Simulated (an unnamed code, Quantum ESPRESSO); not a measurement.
## LiC (Immm): third-order response

Aim: Raman and infrared lines of LiC (Immm).

Calculated with Quantum ESPRESSO 8.0 development, patched; DFT LDA, scalar-relativistic, plane waves, PseudoDojo norm-conserving pseudopotentials.

## Step 1: The structure

Symmetry: Immm, No. 71, orthorhombic system. The conventional cell has a = 3.652 Å, b = 4.831 Å, c = 5.434 Å, α = 90.00°, β = 90.00°, γ = 90.00°. Nearest to Li lie 6 C at 2.21 to 2.40 Å. Nearest to C lie 1 C at 1.23 Å and 6 Li at 2.21 to 2.40 Å. Farther neighbours are not listed.

## Step 2: A probe with smearing

Before anything dear is run, a loose run with smearing shows whether this is a metal and how far the cell is from rest.

File probe.in:

```
&control
   calculation = 'scf'
   prefix = 'x'
   outdir = './tmp'
   pseudo_dir = './pseudo'
   tprnfor = .true.
   tstress = .true.
   verbosity = 'high'
/
&system
   ibrav = 0
   nat = 4
   ntyp = 2
   ecutwfc = 74.0
   occupations = 'smearing'
   smearing = 'gaussian'
   degauss = 0.01
/
&electrons
   conv_thr = 1.0d-07
   mixing_beta = 0.7
   electron_maxstep = 100
/
ATOMIC_SPECIES
 Li      6.9400  Li.upf
 C      12.0110  C.upf
CELL_PARAMETERS angstrom
    -1.826000000    2.415600000    2.717200000
     1.826000000   -2.415600000    2.717200000
     1.826000000    2.415600000   -2.717200000
ATOMIC_POSITIONS crystal
 Li     0.736000000   0.236000000   0.500000000
 Li     0.264000000   0.764000000   0.500000000
 C      0.126900000   0.000000000   0.126900000
 C      0.873100000   0.000000000   0.873100000
K_POINTS automatic
 6 6 6 0 0 0
```

Started as:

```
$ OMP_NUM_THREADS=1 mpirun -n 8 pw.x -nk 8 -in probe.in > probe.out
```

The program printed:

```text
[banners, grids, parts of the stress and lines that vanish by symmetry left out]
Program PWSCF v.8.0dev
     Message from routine setup:
     using ibrav=0 with symmetry is DISCOURAGED, use correct ibrav instead
[...]
kinetic-energy cutoff     =      74.0000  Ry
     charge density cutoff     =     296.0000  Ry
     scf convergence threshold =      1.0E-07
[...]
Exchange-correlation= SLA-PW-NOGX-NOGC
                           (   1   4   0   0   0   0   0)
[...]
8 Sym. Ops., with inversion, found
[...]
(     0          1          0      )
                  (     0          0          1      )
[...]
( -0.0000000  1.0000000 -0.0000000 )
                  (  0.0000000 -0.0000000  1.0000000 )
[...]
(     1          0          0      )
                  (    -1         -1         -1      )
[...]
(  0.0000000  1.0000000 -0.0000000 )
                  ( -0.0000000 -0.0000000  1.0000000 )
[...]
number of k points=    46  Gaussian smearing, width (Ry)=  0.0100
[...]
c_bands: 1 eigenvalues not converged on the other pools
[...]
End of self-consistent calculation
[...]
the Fermi energy is     2.4978 ev
!    total energy              =     -52.56939396 Ry
[...]
convergence has been achieved in   7 iterations
[...]
atom    1 type  1   force =    -0.00000000   -0.00000000    0.00095208
     atom    2 type  1   force =     0.00000000    0.00000000   -0.00095208
     atom    3 type  2   force =     0.00000000    0.09420386    0.00000000
     atom    4 type  2   force =    -0.00000000   -0.09420386   -0.00000000
[...]
Total force =     0.133231     Total SCF correction =     0.000067
[...]
total   stress  (Ry/bohr**3)                   (kbar)     P=      -12.34
[...]
XML data file, charge density, pseudopotentials, collected wavefunctions

   JOB DONE.
```

Elapsed: 5 s, on 8 MPI ranks of Arm Neoverse V1, shared host; 39 s of CPU time.

Numbers from this step:

* volume per atom: 11.99 Å³
* pressure: -1.234 GPa
* gap on the k-mesh: 3.441 eV

A gap of 3.4 eV opens on this mesh, so the crystal is taken as an insulator; the start stands at -1.2 GPa.

## Step 3: Relaxation

Frequencies change by per cents with a per cent of volume, so the structure is first brought to rest at this level of theory.

relax.in, as its differences from probe.in of step 2:

```diff
@@ -1,3 +1,3 @@
 &control
-   calculation = 'scf'
+   calculation = 'vc-relax'
    prefix = 'x'
@@ -7,3 +7,5 @@
    tstress = .true.
-   verbosity = 'high'
+   forc_conv_thr = 2.0d-05
+   etot_conv_thr = 1.0d-07
+   nstep = 40
 /
@@ -14,10 +16,14 @@
    ecutwfc = 74.0
-   occupations = 'smearing'
-   smearing = 'gaussian'
-   degauss = 0.01
+   occupations = 'fixed'
+   nbnd = 9
 /
 &electrons
-   conv_thr = 1.0d-07
+   conv_thr = 1.0d-11
    mixing_beta = 0.7
    electron_maxstep = 100
+/
+&ions
+/
+&cell
+   press_conv_thr = 0.2
 /
```

Started as:

```
$ OMP_NUM_THREADS=1 mpirun -n 8 pw.x -nk 8 -in relax.in > relax.out
```

The program printed:

```text
[banners, grids, parts of the stress and lines that vanish by symmetry left out]
[banner, memory and clock lines left out]
Program PWSCF v.8.0dev

[...]
kinetic-energy cutoff     =      74.0000  Ry
     charge density cutoff     =     296.0000  Ry
     scf convergence threshold =      1.0E-11
[...]
energy convergence thresh.=      1.0E-07
     force convergence thresh. =      2.0E-05
     press convergence thresh. =      2.0E-01
     Exchange-correlation= SLA-PW-NOGX-NOGC
                           (   1   4   0   0   0   0   0)
[...]
8 Sym. Ops., with inversion, found
[...]
number of k points=    46
[...]
End of self-consistent calculation
[...]
highest occupied, lowest unoccupied level (ev):     0.5880    4.0288
!    total energy              =     -52.56939396 Ry
[...]
convergence has been achieved in  11 iterations
[...]
atom    1 type  1   force =     0.00000000    0.00000000    0.00094925
     atom    2 type  1   force =     0.00000000    0.00000000   -0.00094925
     atom    3 type  2   force =    -0.00000000    0.09417107   -0.00000000
     atom    4 type  2   force =    -0.00000000   -0.09417107   -0.00000000
     Total force =     0.133185     Total SCF correction =     0.000001
[...]
total   stress  (Ry/bohr**3)                   (kbar)     P=      -12.30
[...]
number of bfgs steps    =   0
[...]
CELL_PARAMETERS (angstrom)
[...]
ATOMIC_POSITIONS (crystal)
Li               0.7360924334        0.2360924334        0.5000000000
Li               0.2639075666        0.7639075666        0.5000000000
C                0.1372148668       -0.0000000000        0.1372148668
C                0.8627851332        0.0000000000        0.8627851332
[...]
New effective cutoffs (rho, wfc):  300.25   75.17
[...]
End of self-consistent calculation
[...]
highest occupied, lowest unoccupied level (ev):     0.7655    3.5068
!    total energy              =     -52.55545736 Ry
[...]
convergence has been achieved in  10 iterations
[...]
atom    1 type  1   force =    -0.00000000   -0.00000000    0.00321395
     atom    2 type  1   force =     0.00000000    0.00000000   -0.00321395
     atom    3 type  2   force =    -0.00000000   -0.19894667   -0.00000000
     atom    4 type  2   force =    -0.00000000    0.19894667   -0.00000000
     Total force =     0.281390     Total SCF correction =     0.000003
[...]
total   stress  (Ry/bohr**3)                   (kbar)     P=       -0.01
[...]
number of bfgs steps    =  11
[...]
highest occupied, lowest unoccupied level (ev):     1.2274    4.3213
!    total energy              =     -52.57700901 Ry
[...]
convergence has been achieved in   5 iterations
[...]
Total force =     0.000063     Total SCF correction =     0.000000
[...]
total   stress  (Ry/bohr**3)                   (kbar)     P=       -0.00
[...]
number of bfgs steps    =  12
[...]
small trust_radius: resetting bfgs history
[...]
New effective cutoffs (rho, wfc):  323.49   81.02
[...]
End of self-consistent calculation
[...]
highest occupied, lowest unoccupied level (ev):     1.2274    4.3211
!    total energy              =     -52.57700901 Ry
[...]
convergence has been achieved in   6 iterations
[...]
atom    1 type  1   force =    -0.00000000   -0.00000000   -0.00000780
     atom    2 type  1   force =     0.00000000    0.00000000    0.00000780
     atom    3 type  2   force =     0.00000000   -0.00012087   -0.00000000
     atom    4 type  2   force =     0.00000000    0.00012087   -0.00000000
     Total force =     0.000171     Total SCF correction =     0.000000
[...]
total   stress  (Ry/bohr**3)                   (kbar)     P=       -0.06
[...]
number of bfgs steps    =  13
[...]
resetting bfgs history
     Message from routine bfgs:
[...]
CELL_PARAMETERS (angstrom)
[...]
ATOMIC_POSITIONS (crystal)
[...]
New effective cutoffs (rho, wfc):  323.49   81.02
[...]
End of self-consistent calculation
[...]
highest occupied, lowest unoccupied level (ev):     1.2274    4.3211
!    total energy              =     -52.57700901 Ry
[...]
convergence has been achieved in   1 iterations
[...]
atom    1 type  1   force =    -0.00000000   -0.00000000   -0.00000781
     atom    2 type  1   force =     0.00000000    0.00000000    0.00000781
     atom    3 type  2   force =    -0.00000000   -0.00012086    0.00000000
     atom    4 type  2   force =     0.00000000    0.00012086    0.00000000
     Total force =     0.000171     Total SCF correction =     0.000000
[...]
total   stress  (Ry/bohr**3)                   (kbar)     P=       -0.06
[...]
Message from routine bfgs:
[...]
bfgs failed after  16 scf cycles and  13 bfgs steps, convergence not achieved
[...]
End of BFGS Geometry Optimization
     Final enthalpy           =     -52.5770090090 Ry
     File ./tmp/x.bfgs deleted, as requested
[...]
CELL_PARAMETERS (angstrom)
[...]
ATOMIC_POSITIONS (crystal)
[...]
C                0.1319482723       -0.0000000000        0.1319482723
C                0.8680517277       -0.0000000000        0.8680517277
[...]
XML data file, charge density, pseudopotentials, collected wavefunctions
```

The job ended after 51 s (8 MPI ranks).

The run stopped without converging: the BFGS search stopped short of its thresholds.

Forces and stress had fallen to the noise beside the minimum, so the last cell was taken on.

Over 16 steps the volume went from 11.99 to 10.77 Å³ an atom and the energy fell by 25.9 meV an atom.

## Step 4: Self-consistent run for the response

Perturbation theory inherits every error of the wavefunctions, so the threshold is set near the limit of the arithmetic. With a gap, occupations are fixed, which also allows the response to an electric field.

File scf.in:

```
&control
   calculation = 'scf'
   prefix = 'x'
   outdir = './tmp'
   pseudo_dir = './pseudo'
   tprnfor = .true.
   tstress = .true.
/
&system
   ibrav = 0
   nat = 4
   ntyp = 2
   ecutwfc = 74.0
   occupations = 'fixed'
   nbnd = 9
/
&electrons
   conv_thr = 1.0d-12
   mixing_beta = 0.7
   electron_maxstep = 100
/
ATOMIC_SPECIES
 Li      6.9400  Li.upf
 C      12.0110  C.upf
CELL_PARAMETERS angstrom
    -1.750940897    2.370146852    2.595974426
     1.750940897   -2.370146852    2.595974426
     1.750940897    2.370146852   -2.595974426
ATOMIC_POSITIONS crystal
 Li     0.738655286   0.238655286   0.500000000
 Li     0.261344714   0.761344714   0.500000000
 C      0.131948272   0.000000000   0.131948272
 C      0.868051728   0.000000000   0.868051728
K_POINTS automatic
 8 8 8 0 0 0
```

Started as:

```
$ OMP_NUM_THREADS=1 mpirun -n 8 pw.x -nk 8 -in scf.in > scf.out
```

The program printed:

```text
[banners, grids, parts of the stress and lines that vanish by symmetry left out]
[banner, memory and clock lines left out]
Program PWSCF v.8.0dev

[...]
kinetic-energy cutoff     =      74.0000  Ry
     charge density cutoff     =     296.0000  Ry
     scf convergence threshold =      1.0E-12
[...]
Exchange-correlation= SLA-PW-NOGX-NOGC
                           (   1   4   0   0   0   0   0)
[...]
8 Sym. Ops., with inversion, found
[...]
number of k points=    95
[...]
c_bands: 1 eigenvalues not converged on the other pools
[...]
End of self-consistent calculation
[...]
highest occupied, lowest unoccupied level (ev):     1.2775    4.3215
!    total energy              =     -52.57660106 Ry
[...]
convergence has been achieved in  11 iterations
[...]
atom    1 type  1   force =     0.00000000    0.00000000   -0.00002416
     atom    2 type  1   force =    -0.00000000   -0.00000000    0.00002416
     atom    3 type  2   force =     0.00000000   -0.00003756    0.00000000
     atom    4 type  2   force =    -0.00000000    0.00003756    0.00000000
     Total force =     0.000063     Total SCF correction =     0.000001
[...]
total   stress  (Ry/bohr**3)                   (kbar)     P=       -2.03
[...]
XML data file, charge density, pseudopotentials, collected wavefunctions
```

Wall time 11 s (8 MPI ranks); 83 s of CPU time.

Numbers from this step:

```
volume per atom   : 10.77 Å³
pressure          : -0.2033 GPa
gap on the k-mesh : 3.044 eV
```

The cell stands at -0.20 GPa, close enough for stiff modes, while soft ones can move.

## Step 5: Linear response at Γ

At q = 0 one unit cell holds all displacements; symmetry groups them into irreducible representations that are solved one by one. The response to a field gives ε∞ and the Born charges, which polar modes need. Third-order response adds the Raman tensors.

File ph.in:

```
phonons
&inputph
   prefix = 'x'
   outdir = './tmp'
   fildyn = 'g.dyn'
   tr2_ph = 1.0d-18
   epsil = .true.
   lraman = .true.
   elop = .true.
/
0.000000000 0.000000000 0.000000000
```

Started as:

```
$ OMP_NUM_THREADS=1 mpirun -n 8 ph.x -nk 8 -in ph.in > ph.out
```

The program printed:

```text
[banners, grids, parts of the stress and lines that vanish by symmetry left out]
[banner, memory and clock lines left out]
Program PHONON v.8.0dev

[...]
(   1q-points):
[...]
Exchange-correlation= PW
                           (   1   4   0   0   0   0   0)
[...]
kinetic-energy cut-off    =      74.0000  Ry
     charge density cut-off    =     296.0000  Ry
     convergence threshold     =      1.0E-18
[...]
Exchange-correlation= PW
                           (   1   4   0   0   0   0   0)
[...]
q = (   0.0000000   0.0000000   0.0000000 )
      9 Sym.Ops. (with q -> -q+G )
     G cutoff =  412.9369  (  25041 G-vectors)     FFT grid: ( 45, 45, 45)
     number of k points=    95
[...]
Mode symmetry, D_2h (mmm)  point group:
[...]
Dielectric constant
[...]
End of electric fields calculation
          Dielectric constant in cartesian axis
          (       3.136107720      -0.000000000      -0.000000000 )
          (      -0.000000000       3.998543659      -0.000000000 )
          (      -0.000000000      -0.000000000       3.443209023 )
          Effective charges (d Force / dE) in cartesian axis without acoustic sum rule applied (asr)
           atom    1  Li    Mean Z*:        0.90568
      Ex  (        0.93540        0.00000        0.00000 )
      Ey  (        0.00000        0.86068        0.00000 )
      Ez  (        0.00000        0.00000        0.92096 )
           atom    2  Li    Mean Z*:        0.90568
      Ex  (        0.93540        0.00000        0.00000 )
      Ey  (       -0.00000        0.86068       -0.00000 )
      Ez  (        0.00000        0.00000        0.92096 )
           atom    3  C     Mean Z*:       -0.90549
      Ex  (       -0.93522       -0.00000       -0.00000 )
      Ey  (        0.00000       -0.86045       -0.00000 )
      Ez  (       -0.00000       -0.00000       -0.92078 )
           atom    4  C     Mean Z*:       -0.90549
      Ex  (       -0.93522       -0.00000       -0.00000 )
      Ey  (       -0.00000       -0.86045       -0.00000 )
      Ez  (       -0.00000        0.00000       -0.92078 )
          Effective charges Sum: Mean:        0.00039
[...]
Effective charges (d Force / dE) in cartesian axis with asr applied:
           atom    1  Li    Mean Z*:        0.90558
[...]
atom    2  Li    Mean Z*:        0.90558
[...]
atom    3  C     Mean Z*:       -0.90558
[...]
atom    4  C     Mean Z*:       -0.90558
[...]
Dielectric constant from finite-differences
          (       3.136211465      -0.000000000      -0.000000000 )
          (      -0.000000000       3.998507223      -0.000000000 )
          (      -0.000000000      -0.000000000       3.443210979 )
[...]
(       0.000000000       0.000000000      -0.000000000 )
          (       0.000000000       0.000000000      -0.000000000 )
          (      -0.000000000      -0.000000000      -0.000000000 )
          (       0.000000000       0.000000000      -0.000000000 )
          (       0.000000000       0.000000000      -0.000000000 )
          (      -0.000000000      -0.000000000      -0.000000000 )
          (      -0.000000000       0.000000000      -0.000000000 )
          (       0.000000000      -0.000000000      -0.000000000 )
[...]
(       0.000000000      -3.176903753      -0.000000000 )
          (      -0.000000000       0.000000000      -1.647397841 )
          (      -0.000000000      -0.000000000      -0.000000000 )
          (      -0.000000000       0.000000000      -0.639556082 )
          (      -0.000000000      -0.639556082       0.000000000 )
[...]
Representation #   1 mode #   1
[...]
End of self-consistent calculation
     Convergence has been achieved
     Representation #   2 mode #   2
[...]
End of self-consistent calculation
     Convergence has been achieved
     Representation #   3 mode #   3
[...]
End of self-consistent calculation
     Convergence has been achieved
     Representation #   4 mode #   4
[...]
End of self-consistent calculation
     Convergence has been achieved
[...]
Convergence has been achieved
[...]
Convergence has been achieved
[...]
Convergence has been achieved
[...]
Convergence has been achieved
[...]
Convergence has been achieved
[...]
Convergence has been achieved
     Representation #  11 mode #  11
[...]
End of self-consistent calculation
     Convergence has been achieved
     Representation #  12 mode #  12
[...]
End of self-consistent calculation
     Convergence has been achieved
[...]
Dielectric constant in cartesian axis
          (       3.136107720      -0.000000000      -0.000000000 )
          (      -0.000000000       3.998543659      -0.000000000 )
          (      -0.000000000      -0.000000000       3.443209023 )
          Effective charges (d Force / dE) in cartesian axis without acoustic sum rule applied (asr)
           atom    1  Li    Mean Z*:        0.90568
      Ex  (        0.93540        0.00000        0.00000 )
      Ey  (        0.00000        0.86068        0.00000 )
      Ez  (        0.00000        0.00000        0.92096 )
           atom    2  Li    Mean Z*:        0.90568
      Ex  (        0.93540        0.00000        0.00000 )
      Ey  (       -0.00000        0.86068       -0.00000 )
      Ez  (        0.00000        0.00000        0.92096 )
           atom    3  C     Mean Z*:       -0.90549
      Ex  (       -0.93522       -0.00000       -0.00000 )
      Ey  (        0.00000       -0.86045       -0.00000 )
      Ez  (       -0.00000       -0.00000       -0.92078 )
           atom    4  C     Mean Z*:       -0.90549
      Ex  (       -0.93522       -0.00000       -0.00000 )
      Ey  (       -0.00000       -0.86045       -0.00000 )
      Ez  (       -0.00000        0.00000       -0.92078 )
          Effective charges Sum: Mean:        0.00039
[...]
Effective charges (d Force / dE) in cartesian axis with asr applied:
           atom    1  Li    Mean Z*:        0.90558
[...]
atom    2  Li    Mean Z*:        0.90558
[...]
atom    3  C     Mean Z*:       -0.90558
[...]
atom    4  C     Mean Z*:       -0.90558
[...]
q = (    0.000000000   0.000000000   0.000000000 )
[...]
freq (    1) =      -0.059422 [THz] =      -1.982109 [cm-1]
     freq (    2) =       0.023680 [THz] =       0.789873 [cm-1]
     freq (    3) =       0.042986 [THz] =       1.433848 [cm-1]
     freq (    4) =       9.044806 [THz] =     301.702244 [cm-1]
     freq (    5) =       9.927289 [THz] =     331.138722 [cm-1]
     freq (    6) =      10.944421 [THz] =     365.066579 [cm-1]
     freq (    7) =      12.022246 [THz] =     401.018946 [cm-1]
     freq (    8) =      12.079741 [THz] =     402.936779 [cm-1]
     freq (    9) =      13.109794 [THz] =     437.295652 [cm-1]
     freq (   10) =      13.811428 [THz] =     460.699643 [cm-1]
     freq (   11) =      14.841038 [THz] =     495.043730 [cm-1]
     freq (   12) =      57.247710 [THz] =    1909.578069 [cm-1]
[...]
Mode symmetry, D_2h (mmm)  point group:
     freq (   1-   1) =         -2.0  [cm-1]   --> B_2u            I
     freq (   2-   2) =          0.8  [cm-1]   --> B_1u            I
     freq (   3-   3) =          1.4  [cm-1]   --> B_3u            I
     freq (   4-   4) =        301.7  [cm-1]   --> B_2g            R
     freq (   5-   5) =        331.1  [cm-1]   --> B_3g            R
     freq (   6-   6) =        365.1  [cm-1]   --> B_1g            R
     freq (   7-   7) =        401.0  [cm-1]   --> B_2u            I
     freq (   8-   8) =        402.9  [cm-1]   --> B_1u            I
     freq (   9-   9) =        437.3  [cm-1]   --> B_2g            R
     freq (  10-  10) =        460.7  [cm-1]   --> B_3u            I
     freq (  11-  11) =        495.0  [cm-1]   --> A_g             R
     freq (  12-  12) =       1909.6  [cm-1]   --> A_g             R
```

The job ended after 12 min (8 MPI ranks).

Numbers from this step:

```
miss of the charge sum rule                                       : 4.60e-4 e
largest acoustic frequency at the zone centre before the sum rule : -1.98 cm⁻¹
highest optical zone-centre mode (no LO-TO term)                  : 1910 cm⁻¹
lowest optical zone-centre mode                                   : 301.7 cm⁻¹
mean high-frequency dielectric constant                           : 3.526
largest Born charge in size (third of the trace)                  : 0.9057 e
```

Born charge (rows field, columns displacement), before the sum rule (e), principal values of the symmetric part by kind of site:

| atom | atoms with these values | low | middle | high | mean |
| --- | --- | --- | --- | --- | --- |
| Li1 | 2 | 0.8607 | 0.9210 | 0.9354 | 0.9057 |
| C3 | 2 | -0.9352 | -0.9208 | -0.8604 | -0.9055 |

In full for Li1:

```
0.9354 0.0000 0.0000
0.0000 0.8607 0.0000
0.0000 0.0000 0.9210
```

High-frequency dielectric tensor:

```
3.14 0.00 0.00
0.00 4.00 0.00
0.00 0.00 3.44
```

The acoustic modes at Γ come out as far as 2.0 cm⁻¹ from zero, where they should vanish, a small numerical error; the Born charges miss their sum rule by 4.6e-4 e, which is good.

(Continued in part 2 of 3.)

[Host names and launcher messages were left out of these logs when they were recorded.]

[Logs are printed without paths, hosts, clocks, repeated set-up lines and the standing remarks that a program may print on its own settings, such as how far it seeks lower states.]

[Hosts, paths, dates, database ids (printed as entryN), source tags and the programs' standing remarks are cut or masked in the printed files.]
